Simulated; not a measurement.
# Pb_Mg in MgO (Fm-3m), charge −1

One charge state (−1) of a substitutional impurity in MgO (Fm-3m), run in a cell of 54 host atoms with 1 Mg taken out and 1 Pb put in.

Calculated with an electronic-structure code; plane-wave PAW DFT, r2SCAN; relaxation and single points of a defect supercell at fixed charge in a uniform background.

## Step 1: Set-up

The cell holds 54 atoms: 26 Mg, 27 O and 1 Pb. Cell: a = 8.925 Å, b = 8.925 Å, c = 8.925 Å, α = 60.0°, β = 60.0°, γ = 60.0°. It derives from MgO (space group Fm-3m). Nearest the centre at fractional (0.667, 0.667, 0.333): Pb51 at 0.00 Å, O28 at 2.10 Å, O44 at 2.10 Å, O32 at 2.10 Å, O34 at 2.10 Å, O46 at 2.10 Å, O50 at 2.10 Å, Mg9 at 2.98 Å. The cell carries charge −1.

The host's dielectric constants go in as inputs: 3.24 for the electrons alone, 10.37 with the ions, from a response run on this crystal (DFPT, PBEsol) at that run's own cell.

The cell's shortest repeat is 8.9 Å.

The total moment is held at 1 μB.

## Step 2: Relaxation, r2SCAN

Random displacements of about 0.05 Å break the site symmetry at the start, so that the relaxation can reach a distorted minimum if there is one. Forces are taken at one point at (¼, ¼, ¼). The cell holds 1 electron more than the neutral one, with a uniform background that keeps it neutral on the whole. The electron count is odd, so at least one spin is unpaired; this run locks the moment at 1 μB.

The input, qm1_M1.relax/input.yaml:

```yaml
crystal:
  lattice:
    - [0.0, 6.31124291, 6.31124291]
    - [6.31124291, 0.0, 6.31124291]
    - [6.31124291, 6.31124291, 0.0]
  atoms:
    - { symbol: Mg, position: [0.0, 0.0, 0.0] }
    - { symbol: O, position: [0.16666667, 0.16666667, 0.16666667] }
    - { symbol: Mg, position: [0.0, 0.0, 0.33333333] }
    - { symbol: O, position: [0.16666667, 0.16666667, 0.5] }
    - { symbol: Mg, position: [0.0, 0.0, 0.66666667] }
    - { symbol: O, position: [0.16666667, 0.16666667, 0.83333333] }
    - { symbol: Mg, position: [0.0, 0.33333333, 0.0] }
    - { symbol: O, position: [0.16666667, 0.5, 0.16666667] }
    - { symbol: Mg, position: [0.0, 0.33333333, 0.33333333] }
    - { symbol: O, position: [0.16666667, 0.5, 0.5] }
    - { symbol: Mg, position: [0.0, 0.33333333, 0.66666667] }
    - { symbol: O, position: [0.16666667, 0.5, 0.83333333] }
    - { symbol: Mg, position: [0.0, 0.66666667, 0.0] }
    - { symbol: O, position: [0.16666667, 0.83333333, 0.16666667] }
    - { symbol: Mg, position: [0.0, 0.66666667, 0.33333333] }
    - { symbol: O, position: [0.16666667, 0.83333333, 0.5] }
    - { symbol: Mg, position: [0.0, 0.66666667, 0.66666667] }
    - { symbol: O, position: [0.16666667, 0.83333333, 0.83333333] }
    - { symbol: Mg, position: [0.33333333, 0.0, 0.0] }
    - { symbol: O, position: [0.5, 0.16666667, 0.16666667] }
    - { symbol: Mg, position: [0.33333333, 0.0, 0.33333333] }
    - { symbol: O, position: [0.5, 0.16666667, 0.5] }
    - { symbol: Mg, position: [0.33333333, 0.0, 0.66666667] }
    - { symbol: O, position: [0.5, 0.16666667, 0.83333333] }
    - { symbol: Mg, position: [0.33333333, 0.33333333, 0.0] }
    - { symbol: O, position: [0.5, 0.5, 0.16666667] }
    - { symbol: Mg, position: [0.33333333, 0.33333333, 0.33333333] }
    - { symbol: O, position: [0.5, 0.5, 0.5] }
    - { symbol: Mg, position: [0.33333333, 0.33333333, 0.66666667] }
    - { symbol: O, position: [0.5, 0.5, 0.83333333] }
    - { symbol: Mg, position: [0.33333333, 0.66666667, 0.0] }
    - { symbol: O, position: [0.5, 0.83333333, 0.16666667] }
    - { symbol: Mg, position: [0.33333333, 0.66666667, 0.33333333] }
    - { symbol: O, position: [0.5, 0.83333333, 0.5] }
    - { symbol: Mg, position: [0.33333333, 0.66666667, 0.66666667] }
    - { symbol: O, position: [0.5, 0.83333333, 0.83333333] }
    - { symbol: Mg, position: [0.66666667, 0.0, 0.0] }
    - { symbol: O, position: [0.83333333, 0.16666667, 0.16666667] }
    - { symbol: Mg, position: [0.66666667, 0.0, 0.33333333] }
    - { symbol: O, position: [0.83333333, 0.16666667, 0.5] }
    - { symbol: Mg, position: [0.66666667, 0.0, 0.66666667] }
    - { symbol: O, position: [0.83333333, 0.16666667, 0.83333333] }
    - { symbol: Mg, position: [0.66666667, 0.33333333, 0.0] }
    - { symbol: O, position: [0.83333333, 0.5, 0.16666667] }
    - { symbol: Mg, position: [0.66666667, 0.33333333, 0.33333333] }
    - { symbol: O, position: [0.83333333, 0.5, 0.5] }
    - { symbol: Mg, position: [0.66666667, 0.33333333, 0.66666667] }
    - { symbol: O, position: [0.83333333, 0.5, 0.83333333] }
    - { symbol: Mg, position: [0.66666667, 0.66666667, 0.0] }
    - { symbol: O, position: [0.83333333, 0.83333333, 0.16666667] }
    - { symbol: Pb, position: [0.66666667, 0.66666667, 0.33333333] }
    - { symbol: O, position: [0.83333333, 0.83333333, 0.5] }
    - { symbol: Mg, position: [0.66666667, 0.66666667, 0.66666667] }
    - { symbol: O, position: [0.83333333, 0.83333333, 0.83333333] }
  host:
    repeats: [3, 3, 3]
    atoms:
      - { symbol: Mg, position: [0.0, 0.0, 0.0] }
      - { symbol: O, position: [0.5, 0.5, 0.5] }
total_charge: -1
basis:
  ecutwfc: 500
  xc_grid: 2
hamiltonian:
  xc: r2scan
  pseudopotentials: { kind: paw, paw: { folder: soft_1 } }
kpoints:
  mp_grid: { grid: [1, 1, 1], shift: [0.25, 0.25, 0.25] }
magnetization:
  spin_polarized: true
  initial_magnetization: 1
  spin_locking: { lock_magnetization: hard }
scf:
  occupations: { method: fixed }
  max_iter: 60
output:
  forces: true
  charged_corrections:
    epsilon: 3.24
    static_epsilon: 10.37
    defect_position: [0.666667, 0.666667, 0.333333]
relax:
  f_tol: 0.02
  max_steps: 80
  random_displacement: { amplitude: 0.05, seed: 6513 }
checkpoint:
  write: "../qm1_M1.relax.run"
  compress: false
  write_wavefunctions: true
  write_every: 100000
```

Run with:

```console
$ dft run input.yaml --threads 4 --pin off --max-ram 7536MiB --backend cpu --events-out ev --progress --plain --runs-dir out
```

Numbers of over 12 decimals in the logs are rounded to 6 here.

The program printed:

```text
[... repeated set-up lines and file paths are left out, and long positions are rounded to six places ...]
Warning: This run holds its total moment fixed (magnetization.spin_locking.lock_magnetization: hard) and mixes its density by anderson or broyden (scf.mixing.algorithm, typed or taken by auto). [...]
Engine: dft, aarch64-unknown-linux-gnu
Pseudopotentials: kind: paw
Pseudopotential: Mg, paw, valence charge 10, recommended cutoff 500 eV (meta_gga), soft_1/Mg.paw
Pseudopotential: O, paw, valence charge 6, recommended cutoff 500 eV (meta_gga), soft_1/O.paw
Pseudopotential: Pb, paw, valence charge 14, recommended cutoff 500 eV (meta_gga), soft_1/Pb.paw
Functional definition: r2SCAN
  parameter k0 = 0.174
  parameter k1 = 0.065
  parameter a1 = 4.9479
  exchange = r2scan_x(k0 = k0, k1 = k1, a1 = a1)
  correlation = r2scan_c
Crystal: 54 atoms, lattice volume = 502.776 Å³
Basis set: ecut = 500 eV, 12675 PW (Γ), exchange–correlation on 144×144×144 points (8 copies of the dense FFT grid, shifted against one another)
Bands: 273, of which v1, the nominal top of the filled ones, is band 219 counted from 1 (218 counted from 0)
Symmetry: 1 space group operations
k-points: 1
Non-local potential: Mg, projectors of the file, l = 0: 3, l = 1: 2, l = 2: 1
Non-local potential: O, projectors of the file, l = 0: 2, l = 1: 2, l = 2: 1
Non-local potential: Pb, projectors of the file, l = 0: 2, l = 1: 2, l = 2: 2, l = 3: 1
PAW form: soft (Blöchl's): semilocal exchange-correlation on the pseudo side does not see the compensation charge
PAW frozen core: Mg, regenerated for the run's functional (the file was generated under x = pbe(κ = 0.804, μ = 0.219515), c = pbe(β = 0.066725))
PAW frozen core: O, regenerated for the run's functional (the file was generated under x = pbe(κ = 0.804, μ = 0.219515), c = pbe(β = 0.066725))
PAW frozen core: Pb, regenerated for the run's functional (the file was generated under x = pbe(κ = 0.804, μ = 0.219515), c = pbe(β = 0.066725))
PAW one-centre angular grid: Mg, 302 points (default); XC on 224 Gauss nodes
PAW one-centre angular grid: O, 302 points (default); XC on 160 Gauss nodes
PAW one-centre angular grid: Pb, 590 points (default); XC on 160 Gauss nodes
Initial density: superposition of atomic densities (chi_scale 0.1, normalization cell, long waves kept (reshape's long-wave potential 0.24 eV rms))
Starting moments: Σ|m| = 1 μB on 54 of 54 sites
Initial wavefunctions: pseudopotential atomic-orbital guess
Functional: x = r2scan, c = r2scan; τ floored in thin density (d = 2e-4 eV/Å³)
SCF iter   1: F=—  HF=-77414.386119 eV  |F-HF|=—  |Δ(HF+E_count)|=         —  Δρ=3.93e-2 (↑3.52e-2 ↓3.93e-2)  dr2=2.02e1  dr2_τ=5.35e-1  dr2_m=5.65e-2  M=1.000 μB ∫|m|=1.055 μB  β_m=1.20  ethr=3.10e-3  ⟨swp⟩=5.0  Hψ=1732  notcnv=0  defer=92
preconditioner: auto → Resta (q_TF=auto, 2.665 Å⁻¹)  ε∞=3.1  [insulator: Δε(μ)=0.879 eV  Ē_g=17.207 eV  n_scr=168 (ndim 8)  ℏωp=25.0 eV  f_vac=0.000  ε∞_Penn≈3.1]
spin=Collinear: Resta preconditioning applied to the charge; magnetization (m = ρ↑ − ρ↓) channel mixes plain (no charge-response kernel on spin).
SCF iter   2: F=—  HF=-77419.411471 eV  |F-HF|=—  |Δ(HF+E_count)|=    5.03e0  Δρ=2.65e-2 (↑2.65e-2 ↓2.59e-2)  dr2=9.50e0  dr2_τ=7.92e-2  dr2_m=4.07e-3  M=1.000 μB ∫|m|=1.121 μB  β_m=1.20  ethr=3.10e-3  ⟨swp⟩=3.5  Hψ=983  notcnv=0  defer=101  κ⁻¹=1.0e0(r=1)
SCF iter   3: F=—  HF=-77422.391713 eV  |F-HF|=—  |Δ(HF+E_count)|=    2.98e0  Δρ=1.09e-2 (↑1.01e-2 ↓1.09e-2)  dr2=1.39e0  dr2_τ=2.59e-2  dr2_m=4.91e-3  M=1.000 μB ∫|m|=1.094 μB  β_m=1.20  ethr=2.17e-3  ⟨swp⟩=3.5  Hψ=867  notcnv=0  defer=102  κ⁻¹=1.0e-1(r=2)
SCF iter   4: F=—  HF=-77423.449233 eV  |F-HF|=—  |Δ(HF+E_count)|=    1.06e0  Δρ=4.56e-3 (↑4.56e-3 ↓4.46e-3)  dr2=2.13e-1  dr2_τ=4.49e-3  dr2_m=2.01e-3  M=1.000 μB ∫|m|=1.068 μB  β_m=1.20  ethr=3.18e-4  ⟨swp⟩=5.0  Hψ=1184  notcnv=0  defer=105  κ⁻¹=1.1e-2(r=3)
SCF iter   5: F=—  HF=-77423.586824 eV  |F-HF|=—  |Δ(HF+E_count)|=   1.38e-1  Δρ=2.01e-3 (↑2.01e-3 ↓1.92e-3)  dr2=3.83e-2  dr2_τ=6.71e-4  dr2_m=1.19e-3  M=1.000 μB ∫|m|=1.065 μB  β_m=1.20  ethr=4.87e-5  ⟨swp⟩=3.0  Hψ=636  notcnv=0  defer=105  κ⁻¹=3.9e-3(r=4)
SCF iter   6: F=—  HF=-77423.609130 eV  |F-HF|=—  |Δ(HF+E_count)|=   2.23e-2  Δρ=7.16e-4 (↑6.43e-4 ↓7.16e-4)  dr2=4.47e-3  dr2_τ=9.71e-5  dr2_m=9.82e-5  M=1.000 μB ∫|m|=1.066 μB  β_m=1.20  ethr=8.76e-6  ⟨swp⟩=3.5  Hψ=900  notcnv=0  defer=105  κ⁻¹=7.0e-4(r=5)
SCF iter   7: F=—  HF=-77423.614077 eV  |F-HF|=—  |Δ(HF+E_count)|=   4.95e-3  Δρ=3.38e-4 (↑3.38e-4 ↓3.22e-4)  dr2=7.90e-4  dr2_τ=2.67e-5  dr2_m=1.06e-5  M=1.000 μB ∫|m|=1.065 μB  β_m=1.20  ethr=1.02e-6  ⟨swp⟩=3.0  Hψ=784  notcnv=0  defer=105  κ⁻¹=7.6e-5(r=6)
SCF iter   8: F=—  HF=-77423.615798 eV  |F-HF|=—  |Δ(HF+E_count)|=   1.72e-3  Δρ=1.66e-4 (↑1.66e-4 ↓1.61e-4)  dr2=1.95e-4  dr2_τ=7.44e-6  dr2_m=2.27e-6  M=1.000 μB ∫|m|=1.064 μB  β_m=1.20  ethr=1.81e-7  ⟨swp⟩=2.0  Hψ=779  notcnv=0  defer=105  κ⁻¹=1.7e-5(r=7)
SCF iter   9: F=—  HF=-77423.616236 eV  |F-HF|=—  |Δ(HF+E_count)|=   4.38e-4  Δρ=6.32e-5 (↑6.32e-5 ↓6.21e-5)  dr2=3.82e-5  dr2_τ=9.31e-7  dr2_m=8.48e-8  M=1.000 μB ∫|m|=1.064 μB  β_m=1.20  ethr=4.47e-8  ⟨swp⟩=3.0  Hψ=893  notcnv=0  defer=105  κ⁻¹=2.9e-6(r=8)
SCF iter  10: F=-77423.616298 eV  HF=-77423.616293 eV  |F-HF|=5.25e-6  |Δ(HF+E_count)|=   5.74e-5  Δρ=3.07e-5 (↑2.80e-5 ↓3.07e-5)  dr2=8.55e-6  dr2_τ=1.54e-7  dr2_m=3.82e-8  M=1.000 μB ∫|m|=1.064 μB  ethr=2.29e-9  ⟨swp⟩=5.0  Hψ=1596  notcnv=0
SCF 1 converged in 10 iterations: F = -77423.616298 eV  dr2 = 8.55e-6
  greatest PAW one-centre occupation: 1.000 electrons in one spin orbital (limit 2), on the Mg atom at site 0 (counted from 0), in its partial waves of l = 0
relax step   1: F+E_penalty+E_count = -77423.61629823 eV  Δ(F+E_penalty+E_count) = +0.000e0 eV  max|allowed force component| = 6.411e0 eV/Å  Δτ_max = 0.0000 Å  (10 SCF iters, dr2 threshold 1.00e-5 eV, accepted)
[... the SCF cycles and remarks between the steps are left out from here to the last step ...]
relax step   2: F+E_penalty+E_count = -77427.42901332 eV  Δ(F+E_penalty+E_count) = -3.813e0 eV  max|allowed force component| = 1.598e0 eV/Å  Δτ_max = 0.1957 Å  (8 SCF iters, dr2 threshold 1.00e-4 eV, accepted)
relax step   3: F+E_penalty+E_count = -77427.96827119 eV  Δ(F+E_penalty+E_count) = -5.393e-1 eV  max|allowed force component| = 1.953e-1 eV/Å  Δτ_max = 0.0689 Å  (8 SCF iters, dr2 threshold 1.00e-4 eV, accepted)
[...]
SCF iter   2: F=—  HF=-77428.132554 eV  |F-HF|=—  |Δ(HF+E_count)|=   2.61e-5  Δρ=9.59e-5 (↑9.59e-5 ↓9.31e-5)  dr2=1.18e-4  dr2_τ=2.29e-6  dr2_m=1.57e-7  M=1.000 μB ∫|m|=1.094 μB  β_m=1.20  ethr=4.60e-8  ⟨swp⟩=2.0  Hψ=918  notcnv=0  defer=104  κ⁻¹=1.0e0(r=1)
SCF iter   3: F=—  HF=-77428.132548 eV  |F-HF|=—  |Δ(HF+E_count)|=   6.70e-6  Δρ=5.70e-5 (↑5.45e-5 ↓5.70e-5)  dr2=4.08e-5  dr2_τ=8.19e-7  dr2_m=7.22e-8  M=1.000 μB ∫|m|=1.094 μB  β_m=1.20  ethr=2.70e-8  ⟨swp⟩=2.0  Hψ=614  notcnv=0  defer=97  κ⁻¹=3.2e-2(r=2)
SCF iter   4: F=—  HF=-77428.133163 eV  |F-HF|=—  |Δ(HF+E_count)|=   6.15e-4  Δρ=1.72e-5 (↑1.72e-5 ↓1.66e-5)  dr2=3.69e-6  dr2_τ=6.17e-8  dr2_m=4.72e-8  M=1.000 μB ∫|m|=1.094 μB  β_m=1.20  ethr=9.33e-9  ⟨swp⟩=2.0  Hψ=886  notcnv=0  defer=97  κ⁻¹=2.1e-3(r=3)
SCF iter   5: F=—  HF=-77428.133164 eV  |F-HF|=—  |Δ(HF+E_count)|=   1.34e-6  Δρ=7.19e-6 (↑7.19e-6 ↓6.74e-6)  dr2=6.56e-7  dr2_τ=9.82e-9  dr2_m=2.03e-8  M=1.000 μB ∫|m|=1.094 μB  β_m=1.20  ethr=8.44e-10  ⟨swp⟩=2.5  Hψ=780  notcnv=0  defer=97  κ⁻¹=7.3e-4(r=4)
SCF iter   6: F=—  HF=-77428.133165 eV  |F-HF|=—  |Δ(HF+E_count)|=   2.45e-7  Δρ=4.20e-6 (↑3.87e-6 ↓4.20e-6)  dr2=2.18e-7  dr2_τ=3.24e-9  dr2_m=2.04e-9  M=1.000 μB ∫|m|=1.094 μB  β_m=1.20  ethr=1.50e-10  ⟨swp⟩=2.0  Hψ=617  notcnv=0  defer=97  κ⁻¹=1.3e-4(r=5)
SCF iter   7: F=—  HF=-77428.133165 eV  |F-HF|=—  |Δ(HF+E_count)|=   7.89e-8  Δρ=1.82e-6 (↑1.82e-6 ↓1.71e-6)  dr2=3.32e-8  dr2_τ=8.46e-10  dr2_m=4.79e-10  M=1.000 μB ∫|m|=1.094 μB  β_m=1.20  ethr=2.29e-11  ⟨swp⟩=4.0  Hψ=1565  notcnv=0  κ⁻¹=2.5e-5(r=6)
SCF iter   8: F=-77428.133165 eV  HF=-77428.133165 eV  |F-HF|=3.86e-9  |Δ(HF+E_count)|=   1.86e-8  Δρ=6.41e-7 (↑6.28e-7 ↓6.41e-7)  dr2=4.60e-9  dr2_τ=1.12e-10  dr2_m=6.04e-11  M=1.000 μB ∫|m|=1.094 μB  ethr=7.60e-12  ⟨swp⟩=3.5  Hψ=1221  notcnv=0
SCF 10 converged in 8 iterations: F = -77428.133165 eV  dr2 = 4.60e-9
relax step  10: F+E_penalty+E_count = -77428.13316461 eV  Δ(F+E_penalty+E_count) = -5.566e-4 eV  max|allowed force component| = 8.997e-3 eV/Å  Δτ_max = 0.0037 Å  (8 SCF iters, accepted)
NSCF: frozen V_eff on 1 k-points
the band table was solved once a step of the walk had ended and its energy, with any forces and stress, was formed, with the checks that follow a solve (2270 applications of the Hamiltonian). They found nothing against the state; [...]
iter 1 solved again at ethr=1.06e-12 eV; its pass at ethr=3.10e-3 eV (dr2=4.63e-9 eV) is discarded
SCF iter   1: F=—  HF=-77428.133165 eV  |F-HF|=—  |Δ(HF+E_count)|=         —  Δρ=6.40e-7 (↑6.27e-7 ↓6.40e-7)  dr2=4.59e-9  dr2_τ=1.12e-10  dr2_m=6.05e-11  M=1.000 μB ∫|m|=1.094 μB  β_m=1.20  ethr=1.06e-12  ⟨swp⟩=3.0  Hψ=1953  notcnv=0
SCF iter   2: F=-77428.133165 eV  HF=-77428.133165 eV  |F-HF|=2.26e-9  |Δ(HF+E_count)|=   2.20e-9  Δρ=4.63e-7 (↑4.63e-7 ↓4.61e-7)  dr2=2.49e-9  dr2_τ=6.13e-11  dr2_m=3.70e-12  M=1.000 μB ∫|m|=1.094 μB  ethr=1.05e-12  ⟨swp⟩=2.5  Hψ=992  notcnv=0
SCF 11 converged in 2 iterations: F = -77428.133165 eV  dr2 = 2.49e-9
NSCF: frozen V_eff on 1 k-points
the band table was solved once a step of the walk had ended and its energy, with any forces and stress, was formed, with the checks that follow a solve (1615 applications of the Hamiltonian). They found nothing against the state; [...]
SCF converged after 2 iterations
Stability not checked: this state was not tested for a lower state beside it, because the mixer in use, unlike msr1, does not test its closes by its own steps (another_mixer; see scf.mixing.algorithm and scf.lower_state_search)
Magnetization: 1.0000 μB (219.0000 up, 218.0000 down)
Absolute magnetization: 1.0984 μB (∫|ρ↑−ρ↓|, with the PAW one-centre terms)
Spin contamination: 0.0045 ħ² per cell (⟨S²⟩ above its minimum at these occupations)
Per-site moments (μB) at R_I (Å): [(0.00120854, 0.783135), (0.00198558, 0.855313), (0.0010044, 0.864815), [... 51 left out ...]
Free energy (F): -77428.133165 eV
Harris-Foulkes:  -77428.133165 eV  (|F-HF|=2.26e-9)
Internal energy: -77428.133165 eV  (E = F + TS)
E sigma→0 (E₀):  -77428.133165 eV
Fermi energy:    13.767014 (↑ 13.767014, ↓ 10.522533) eV
--- Per-component energies (eV) ---
  E_band       = -7947.022446
  E_kinetic    = 6869.161750
  E_local      = -44773.106830  (includes V_loc(G=0)·N_el)
  E_nonlocal   = 6776.975053
  E_hartree    = 14950.708632
  E_xc         = -2852.298616
  E_vxc        = -3979.908581  (∫ρ·V_xc dr)
  E_paw        = -22782.363043  (= ΣΔE_a)
  E_vpaw       = -2995.790943  (= ΣTr[D̂ρ^β])
  E_aug_tail   = 0.007478  (compensation charges beyond the density's cutoff)
  E_vtau       = 254.222518  (kinetic-family band-sum trace: ∫τ·v_τ [+ j·A + Jᵃ·Aᵃ] dr)
  E_ewald      = -35616.639070
  E_core_change = -0.578518  (= ΣΔE_core)
  E_smearing   = -0.000000  (= −TS)
  E_closure    = -0.000000  (closes the sum)
  E_deformation_potential = -18.836840  (in the stress; not in F)
  Σ components = -77428.133165   (vs F -77428.133165, Δ=0.00e0)
--- Forces (eV/Å), atoms counted from 1 ---
  atom   1  Mg    -0.00113211     0.00132887     0.00282506
  atom   2  O      0.00180307    -0.00477510     0.00089791
  [... 25 atoms left out ...]
  atom  28  O      0.00128920    -0.00486725     0.00024905
  [... 3 atoms left out ...]
  atom  32  O      0.00111082     0.00156097    -0.00108867
  [... 1 atom left out ...]
  atom  34  O     -0.00008190     0.00128160    -0.00209795
  atom  35  Mg    -0.00242004    -0.00103710     0.00179631
  [... 8 atoms left out ...]
  atom  44  O     -0.00271119     0.00640974    -0.00385459
  [... 1 atom left out ...]
  atom  46  O     -0.00310364     0.00018911     0.00527867
  atom  47  Mg    -0.00268176    -0.00118011    -0.00237667
  [... 2 atoms left out ...]
  atom  50  O      0.00193966     0.00417206     0.00198290
  atom  51  Pb     0.00435696    -0.00601342    -0.00629445
  [... 1 atom left out ...]
  atom  53  Mg     0.00597894    -0.00491149     0.00250761
  [... 1 atom left out ...]
  max |Σ_I F_I| component: 1.69e-2 eV/Å
--- Charged-cell corrections in eV (Makov–Payne, q = -1.000 e, ε = 10.370) ---
  F (periodic)     = -77428.133165  (uncorrected; the corrections below are reported, never added to it)
  E_corr1          = +0.252188  (monopole, q²α_M/2εL)
  F Makov-Payne    = -77427.880977  (F + E_corr1; no measured alignment; for a localised charge, not one spread in a band: unchecked)
  no potential alignment in this run, which stands beside a crystal: run the host's input off dft write-host-input, and read the two finished runs by dft place-levels (neither reads a slab, a wire or a sheet, whose cell leaves a vacuum)
--- Band table (eV) ---
  k-point 0 ↑: bands = ["-66.9767", "-66.9751", "-66.9744", "-66.9735", [... 265 left out ...] "21.8509", "21.8516", "21.8829", "22.0671"]
  k-point 0 ↓: bands = ["-66.9728", "-66.9711", "-66.9705", "-66.9696", [... 265 left out ...] "21.8905", "21.8914", "21.8941", "22.0894"]
--- Relaxed structure (10 steps of the walk, 8 accepted, 0 SCFs on fresh bases) ---
  F+E_penalty+E_count = -77428.13316461 eV   max|allowed force component| = 8.997e-3 eV/Å
  atoms:
    - { symbol: Mg, position: [0.004066, 0.003633, -0.004349] }
    - { symbol: O, position: [0.166682, 0.166180, 0.166749] }
    [... 25 atoms left out ...]
    - { symbol: O, position: [0.479928, 0.479379, 0.531973] }
    [... 3 atoms left out ...]
    - { symbol: O, position: [0.480001, 0.864620, 0.146601] }
    [... 1 atom left out ...]
    - { symbol: O, position: [0.468626, 0.853421, 0.520480] }
    - { symbol: Mg, position: [0.328372, 0.666400, 0.672138] }
    [... 8 atoms left out ...]
    - { symbol: O, position: [0.865065, 0.479596, 0.146536] }
    [... 1 atom left out ...]
    - { symbol: O, position: [0.853699, 0.468046, 0.520793] }
    - { symbol: Mg, position: [0.666847, 0.327867, 0.672206] }
    [... 2 atoms left out ...]
    - { symbol: O, position: [0.853855, 0.853411, 0.135186] }
    - { symbol: Pb, position: [0.666996, 0.666390, 0.333672] }
    [... 1 atom left out ...]
    - { symbol: Mg, position: [0.666823, 0.666043, 0.666784] }
    [... 1 atom left out ...]
```

Run time: 4.7 min. Hardware: 4 threads of Arm Neoverse V2, shared host; peak memory 2.4 GiB; 18 min of CPU time.

The steps of the relaxation:

```csv
step,energy less that of the first step (eV),largest force component (eV/Å)
1,0.0000,6.4109
2,-3.8127,1.5985
3,-4.3520,0.1953
4,-4.3827,0.6282
5,-4.4932,0.1896
6,-4.4826,0.1955
7,-4.5050,0.1867
8,-4.4187,0.3580
9,-4.5163,0.0325
10,-4.5169,0.0090
```

Relaxation steps 6, 8 were tried and not accepted.

The atoms that moved most (Å, from the sites as typed, ahead of the random displacement, the mean shift of all atoms taken out):

```
atom      dx      dy      dz  length
 O50  -0.072  -0.072   0.257   0.276
 O46  -0.071   0.257  -0.073   0.276
 O28   0.072   0.072  -0.257   0.276
 O34   0.256  -0.072  -0.071   0.275
 O32   0.071  -0.256   0.072   0.275
 O44  -0.256   0.070   0.072   0.275
Mg29   0.005   0.005  -0.049   0.050
Mg11  -0.005   0.049  -0.005   0.050
```

The largest force component ends at 0.0090 eV/Å, within the tolerance of 0.02 eV/Å. The energy fell by 4.52 eV, counted from the randomly displaced start.

Neighbours of Pb51 at the end:

```
atom  distance (Å)
 O46         2.361
 O34         2.362
 O50         2.362
 O44         2.362
 O32         2.363
 O28         2.363
Mg15         2.970
Mg39         2.970
Mg53         2.971
Mg33         2.972
Mg45         2.972
Mg49         2.972
 Mg9         3.020
Mg13         3.021
Mg47         3.022
Mg37         3.022
```

[end of part 1 of 2]

[Logs are printed without paths, hosts, clocks, repeated set-up lines and the standing remarks that a program may print on its own settings, such as how far it seeks lower states.]

[Hosts, paths, dates, database ids (printed as entryN), source tags and the programs' standing remarks are cut or masked in the printed files.]

[A defect's name tells the site on which it was built; relaxed atoms can leave that site.]

[For some hosts the program warned that the k-mesh of the response run may be too coarse for force constants and the static dielectric constant; such warnings are not shown here.]
